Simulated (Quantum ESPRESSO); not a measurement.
## TlBi2 (P6/mmm): phonons by level of theory

Aim: how far do the phonons of TlBi2 (P6/mmm) hang on the functional and the potentials?

Program: Quantum ESPRESSO 7.5. Level of theory: DFT LDA, scalar-relativistic, plane waves, PseudoDojo norm-conserving pseudopotentials. Results are calculated unless marked as measured.

**1. Set-up**

The structure is hexagonal, space group P6/mmm (No. 191). The conventional cell has a = 5.709 Å, b = 5.709 Å, c = 3.394 Å, α = 90.00°, β = 90.00°, γ = 120.00°. Nearest to Tl lie 2 Tl at 3.39 Å and 12 Bi at 3.71 Å. Nearest to Bi lie 5 Bi at 3.30 to 3.39 Å and 6 Tl at 3.71 Å. Farther neighbours are not listed.

**2. A probe with smearing**

A cheap run with smearing and empty bands tells whether the crystal has a gap, which decides between fixed occupations and smearing later on.

probe.in reads:

```
 &control
    calculation='scf',
    prefix='x',
    outdir='./tmp',
    pseudo_dir='./pseudo',
    tprnfor=.true.,
    tstress=.true.,
    verbosity='high',
 /
 &system
    ibrav=0,
    nat=3,
    ntyp=2,
    ecutwfc=70.0,
    occupations='smearing',
    smearing='gaussian',
    degauss=0.01,
 /
 &electrons
    conv_thr=1.0d-07,
    mixing_beta=0.7,
    electron_maxstep=100,
 /
ATOMIC_SPECIES
 Tl    204.3800  Tl.upf
 Bi    208.9804  Bi.upf
CELL_PARAMETERS angstrom
     5.708664503    0.000000000    0.000000000
    -2.854332251    4.943848481    0.000000000
     0.000000000    0.000000000    3.393755580
ATOMIC_POSITIONS crystal
 Tl     0.000000000   0.000000000   0.000000000
 Bi     0.666666670   0.333333330   0.500000000
 Bi     0.333333330   0.666666670   0.500000000
K_POINTS automatic
 6 6 6 0 0 0
```

On the command line:

```console
> OMP_NUM_THREADS=1 mpirun -n 4 pw.x -nk 4 -in probe.in > probe.out
```

The log of the run:

```text
[banners, grids, parts of the stress and lines that vanish by symmetry left out]
Program PWSCF v.7.5
     Message from routine setup:
     using ibrav=0 with symmetry is DISCOURAGED, use correct ibrav instead
[...]
kinetic-energy cutoff     =      70.0000  Ry
     charge density cutoff     =     280.0000  Ry
     scf convergence threshold =      1.0E-07
[...]
Exchange-correlation= SLA  PW   NOGX NOGC
                           (   1   4   0   0   0   0   0)
[...]
24 Sym. Ops., with inversion, found
[...]
(     0          1          0      )
                  (     0          0          1      )
[...]
(  0.0000000  1.0000000  0.0000000 )
                  (  0.0000000  0.0000000  1.0000000 )
[...]
(     0         -1          0      )
                  (     0          0          1      )
[...]
(    -1          0          0      )
                  (     0          0          1      )
[...]
( -0.8660254 -0.5000000  0.0000000 )
                  (  0.0000000  0.0000000  1.0000000 )
[...]
number of k points=    28  Gaussian smearing, width (Ry)=  0.0100
[...]
End of self-consistent calculation
[...]
the Fermi energy is    10.5560 ev
!    total energy              =    -449.03221693 Ry
[...]
convergence has been achieved in   5 iterations
[...]
atom    1 type  1   force =     0.00000000    0.00000000   -0.00000000
     atom    2 type  2   force =     0.00000000   -0.00000000    0.00000000
     atom    3 type  2   force =     0.00000000    0.00000000    0.00000000
[...]
Total force =     0.000000     Total SCF correction =     0.000000
[...]
total   stress  (Ry/bohr**3)                   (kbar)     P=      -30.94
[...]
XML data file, charge density, pseudopotentials, collected wavefunctions

   JOB DONE.
```

Wall time 11 s (4 MPI ranks of Arm Neoverse V2, shared host); 43 s of CPU time.

Numbers from this step:

| Quantity | Value |
| --- | --- |
| volume per atom | 31.93 Å³ |
| pressure | -3.094 GPa |
| gap on the k-mesh | 0 eV |

No gap opens on this mesh, so smearing is kept; the start stands at -3.1 GPa.

**3. Relaxation**

The relaxation runs at a cutoff a fifth above that of the response, since stress converges more slowly with the basis than frequencies do. Forces and stress are brought to rest with tight thresholds.

relax.in reads:

```
 &control
    calculation='vc-relax',
    prefix='x',
    outdir='./tmp',
    pseudo_dir='./pseudo',
    tprnfor=.true.,
    tstress=.true.,
    forc_conv_thr=2.0d-05,
    etot_conv_thr=1.0d-07,
    nstep=40,
 /
 &system
    ibrav=0,
    nat=3,
    ntyp=2,
    ecutwfc=84,
    occupations='smearing',
    smearing='mv',
    degauss=0.02,
 /
 &electrons
    conv_thr=1.0d-11,
    mixing_beta=0.7,
    electron_maxstep=100,
 /
 &ions
 /
 &cell
    press_conv_thr=0.2,
 /
ATOMIC_SPECIES
 Tl    204.3800  Tl.upf
 Bi    208.9804  Bi.upf
CELL_PARAMETERS angstrom
     5.708664503    0.000000000    0.000000000
    -2.854332251    4.943848481    0.000000000
     0.000000000    0.000000000    3.393755580
ATOMIC_POSITIONS crystal
 Tl     0.000000000   0.000000000   0.000000000
 Bi     0.666666670   0.333333330   0.500000000
 Bi     0.333333330   0.666666670   0.500000000
K_POINTS automatic
 9 9 12 0 0 0
```

On the command line:

```console
> OMP_NUM_THREADS=1 mpirun -n 4 pw.x -nk 4 -in relax.in > relax.out
```

The log of the run:

```text
[banners, grids, parts of the stress and lines that vanish by symmetry left out]
[banner, memory and clock lines left out]
Program PWSCF v.7.5

[...]
kinetic-energy cutoff     =      84.0000  Ry
     charge density cutoff     =     336.0000  Ry
     scf convergence threshold =      1.0E-11
[...]
energy convergence thresh.=      1.0E-07
     force convergence thresh. =      2.0E-05
     press convergence thresh. =      2.0E-01
     Exchange-correlation= SLA  PW   NOGX NOGC
                           (   1   4   0   0   0   0   0)
[...]
24 Sym. Ops., with inversion, found
[...]
number of k points=    84  Marzari-Vanderbilt smearing, width (Ry)=  0.0200
[...]
End of self-consistent calculation
[...]
the Fermi energy is    10.4003 ev
!    total energy              =    -449.03369661 Ry
[...]
convergence has been achieved in   8 iterations
[...]
atom    1 type  1   force =    -0.00000000    0.00000000    0.00000000
     atom    2 type  2   force =     0.00000000    0.00000000   -0.00000000
     atom    3 type  2   force =     0.00000000    0.00000000   -0.00000000
     Total force =     0.000000     Total SCF correction =     0.000000
[...]
total   stress  (Ry/bohr**3)                   (kbar)     P=      -31.93
[...]
number of bfgs steps    =   0
[...]
CELL_PARAMETERS (angstrom)
[...]
ATOMIC_POSITIONS (crystal)
Tl              -0.0000000000        0.0000000000        0.0000000000
Bi               0.6666666700        0.3333333300        0.5000000000
Bi               0.3333333300        0.6666666700        0.5000000000
[...]
New effective cutoffs (rho, wfc):  339.98   85.10
[...]
End of self-consistent calculation
[...]
the Fermi energy is    10.6497 ev
!    total energy              =    -449.03580082 Ry
[...]
convergence has been achieved in   6 iterations
[...]
atom    1 type  1   force =     0.00000000   -0.00000000   -0.00000000
     atom    2 type  2   force =     0.00000000    0.00000000    0.00000000
     atom    3 type  2   force =    -0.00000000   -0.00000000    0.00000000
     Total force =     0.000000     Total SCF correction =     0.000000
[...]
total   stress  (Ry/bohr**3)                   (kbar)     P=      -25.73
[...]
number of bfgs steps    =   1
[...]
WARNING: bfgs curvature condition failed, Theta= 0.998
[...]
CELL_PARAMETERS (angstrom)
[...]
ATOMIC_POSITIONS (crystal)
Tl              -0.0000000000        0.0000000000        0.0000000000
[...]
New effective cutoffs (rho, wfc):  346.44   86.80
[...]
End of self-consistent calculation
[...]
the Fermi energy is    11.0196 ev
!    total energy              =    -449.03799250 Ry
[...]
convergence has been achieved in   9 iterations
[...]
atom    1 type  1   force =     0.00000000    0.00000000    0.00000000
     atom    2 type  2   force =     0.00000000    0.00000000    0.00000000
     atom    3 type  2   force =    -0.00000000   -0.00000000    0.00000000
     Total force =     0.000000     Total SCF correction =     0.000000
[...]
total   stress  (Ry/bohr**3)                   (kbar)     P=      -15.76
[...]
number of bfgs steps    =   2
[...]
CELL_PARAMETERS (angstrom)
[...]
ATOMIC_POSITIONS (crystal)
[...]
New effective cutoffs (rho, wfc):  356.35   89.46
[...]
End of self-consistent calculation
[...]
New effective cutoffs (rho, wfc):  359.26   90.42
[...]
End of self-consistent calculation
[...]
the Fermi energy is    11.5634 ev
!    total energy              =    -449.03930893 Ry
[...]
convergence has been achieved in   7 iterations
[...]
atom    1 type  1   force =     0.00000000    0.00000000    0.00000000
     atom    2 type  2   force =    -0.00000000    0.00000000    0.00000000
     atom    3 type  2   force =     0.00000000    0.00000000   -0.00000000
     Total force =     0.000000     Total SCF correction =     0.000000
[...]
total   stress  (Ry/bohr**3)                   (kbar)     P=        0.08
[...]
number of bfgs steps    =   7
[...]
CELL_PARAMETERS (angstrom)
[...]
ATOMIC_POSITIONS (crystal)
[...]
New effective cutoffs (rho, wfc):  359.43   90.47
[...]
End of self-consistent calculation
[...]
the Fermi energy is    11.5618 ev
!    total energy              =    -449.03930921 Ry
[...]
convergence has been achieved in   5 iterations
[...]
atom    1 type  1   force =     0.00000000    0.00000000   -0.00000000
     atom    2 type  2   force =     0.00000000    0.00000000   -0.00000000
     atom    3 type  2   force =    -0.00000000   -0.00000000    0.00000000
     Total force =     0.000000     Total SCF correction =     0.000000
[...]
total   stress  (Ry/bohr**3)                   (kbar)     P=        0.00
[...]
number of bfgs steps    =   8
[...]
small trust_radius: resetting bfgs history
[...]
CELL_PARAMETERS (angstrom)
[...]
ATOMIC_POSITIONS (crystal)
[...]
New effective cutoffs (rho, wfc):  359.43   90.47
[...]
End of self-consistent calculation
[...]
the Fermi energy is    11.5618 ev
!    total energy              =    -449.03930921 Ry
[...]
convergence has been achieved in   2 iterations
[...]
atom    1 type  1   force =     0.00000000    0.00000000    0.00000000
     atom    2 type  2   force =     0.00000000    0.00000000    0.00000000
     atom    3 type  2   force =     0.00000000   -0.00000000    0.00000000
     Total force =     0.000000     Total SCF correction =     0.000000
[...]
total   stress  (Ry/bohr**3)                   (kbar)     P=        0.00
[...]
bfgs converged in  10 scf cycles and   9 bfgs steps
[...]
End of BFGS Geometry Optimization
     Final enthalpy           =    -449.0393092064 Ry
     File ./tmp/x.bfgs deleted, as requested
[...]
CELL_PARAMETERS (angstrom)
[...]
ATOMIC_POSITIONS (crystal)
[...]
Bi               0.6666666700        0.3333333300        0.5000000000
Bi               0.3333333300        0.6666666700        0.5000000000
[...]
Final scf calculation at the relaxed structure.
[...]
kinetic-energy cutoff     =      84.0000  Ry
     charge density cutoff     =     336.0000  Ry
     scf convergence threshold =      1.0E-13
[...]
press convergence thresh. =      2.0E-01
     Exchange-correlation= SLA  PW   NOGX NOGC
                           (   1   4   0   0   0   0   0)
[...]
24 Sym. Ops., with inversion, found
[...]
number of k points=    84  Marzari-Vanderbilt smearing, width (Ry)=  0.0200
[...]
c_bands:  1 eigenvalues not converged
[...]
End of self-consistent calculation
[...]
the Fermi energy is    11.5618 ev
!    total energy              =    -449.03930462 Ry
[...]
convergence has been achieved in  10 iterations
[...]
atom    1 type  1   force =     0.00000000    0.00000000   -0.00000000
     atom    2 type  2   force =     0.00000000    0.00000000   -0.00000000
     atom    3 type  2   force =    -0.00000000   -0.00000000   -0.00000000
     Total force =     0.000000     Total SCF correction =     0.000000
[...]
total   stress  (Ry/bohr**3)                   (kbar)     P=       -0.01
[...]
XML data file, charge density, pseudopotentials, collected wavefunctions
```

It took 7.4 min on 4 MPI ranks.

Relaxation path:

| step | energy less that of the first step (eV) | largest force (eV/Å) | volume (Å³) |
| --- | --- | --- | --- |
| 1 | 0.0000 | 0.0000 | 95.78 |
| 2 | -0.0286 | 0.0000 | 94.23 |
| 3 | -0.0584 | 0.0000 | 92.03 |
| 4 | -0.0752 | 0.0000 | 88.98 |
| 5 | -0.0754 | 0.0000 | 88.97 |
| 6 | -0.0758 | 0.0000 | 88.99 |
| 7 | -0.0761 | 0.0000 | 89.02 |
| 8 | -0.0764 | 0.0000 | 89.07 |
| 9 | -0.0764 | 0.0000 | 89.08 |
| 10 | -0.0764 | 0.0000 | 89.08 |
| 11 | -0.0763 | 0.0000 | 89.08 |

| conventional cell, symmetrised | before | after | change |
| --- | --- | --- | --- |
| a (Å) | 5.709 | 5.609 | -1.7 % |
| b (Å) | 5.709 | 5.609 | -1.7 % |
| c (Å) | 3.394 | 3.270 | -3.7 % |
| volume (Å³/atom) | 31.93 | 29.69 | -7.0 % |

Final coordinates:

```xyz
3
Lattice="5.6089 0.0000 0.0000 -2.8045 4.8575 0.0000 0.0000 0.0000 3.2696" Properties=species:S:1:pos:R:3 pbc="T T T"
Tl    0.0000    0.0000    0.0000
Bi    2.8045    1.6192    1.6348
Bi    0.0000    3.2383    1.6348
```

The last row of the table of steps is pw.x's closing run on a basis chosen anew for the final cell, so its energy can jump.

Numbers from this step:

| Quantity | Value |
| --- | --- |
| volume per atom | 29.69 Å³ |
| pressure | -6.67e-4 GPa |

The volume changes by -7.0 % from the cell with which this run began.

**4. Self-consistent run for the response**

Perturbation theory inherits every error of the wavefunctions, so the threshold is set near the limit of the arithmetic. Smearing stays on, as the first look found no gap above 0.3 eV.

scf.in reads:

```
 &control
    calculation='scf',
    prefix='x',
    outdir='./tmp',
    pseudo_dir='./pseudo',
    tprnfor=.true.,
    tstress=.true.,
 /
 &system
    ibrav=0,
    nat=3,
    ntyp=2,
    ecutwfc=70.0,
    occupations='smearing',
    smearing='mv',
    degauss=0.02,
 /
 &electrons
    conv_thr=1.0d-12,
    mixing_beta=0.7,
    electron_maxstep=100,
 /
ATOMIC_SPECIES
 Tl    204.3800  Tl.upf
 Bi    208.9804  Bi.upf
CELL_PARAMETERS angstrom
     5.608904538    0.000000000    0.000000000
    -2.804452268    4.857453817    0.000000000
     0.000000000    0.000000000    3.269550440
ATOMIC_POSITIONS crystal
 Tl     0.000000000   0.000000000   0.000000000
 Bi     0.666666667   0.333333333   0.500000000
 Bi     0.333333333   0.666666667   0.500000000
K_POINTS automatic
 9 9 12 0 0 0
```

On the command line:

```console
> OMP_NUM_THREADS=1 mpirun -n 4 pw.x -nk 4 -in scf.in > scf.out
```

The log of the run:

```text
[banners, grids, parts of the stress and lines that vanish by symmetry left out]
[banner, memory and clock lines left out]
Program PWSCF v.7.5

[...]
kinetic-energy cutoff     =      70.0000  Ry
     charge density cutoff     =     280.0000  Ry
     scf convergence threshold =      1.0E-12
[...]
Exchange-correlation= SLA  PW   NOGX NOGC
                           (   1   4   0   0   0   0   0)
[...]
24 Sym. Ops., with inversion, found
[...]
number of k points=    84  Marzari-Vanderbilt smearing, width (Ry)=  0.0200
[...]
End of self-consistent calculation
[...]
the Fermi energy is    11.5618 ev
!    total energy              =    -449.03928758 Ry
[...]
convergence has been achieved in   9 iterations
[...]
atom    1 type  1   force =    -0.00000000   -0.00000000    0.00000000
     atom    2 type  2   force =     0.00000000    0.00000000    0.00000000
     atom    3 type  2   force =    -0.00000000    0.00000000    0.00000000
     Total force =     0.000000     Total SCF correction =     0.000000
[...]
total   stress  (Ry/bohr**3)                   (kbar)     P=       -0.05
[...]
XML data file, charge density, pseudopotentials, collected wavefunctions
```

Elapsed: 46 s, on 4 MPI ranks; 3 min of CPU time.

Read from the output:

```
pressure : -0.005 GPa
```

The cell stands at -0.005 GPa, close enough for phonons.

(Part 1 of 3 ends here.)

[Host names and launcher messages were left out of these logs when they were recorded.]

[Logs are printed without paths, hosts, clocks, repeated set-up lines and the standing remarks that a program may print on its own settings, such as how far it seeks lower states.]

[Hosts, paths, dates, database ids (printed as entryN), source tags and the programs' standing remarks are cut or masked in the printed files.]
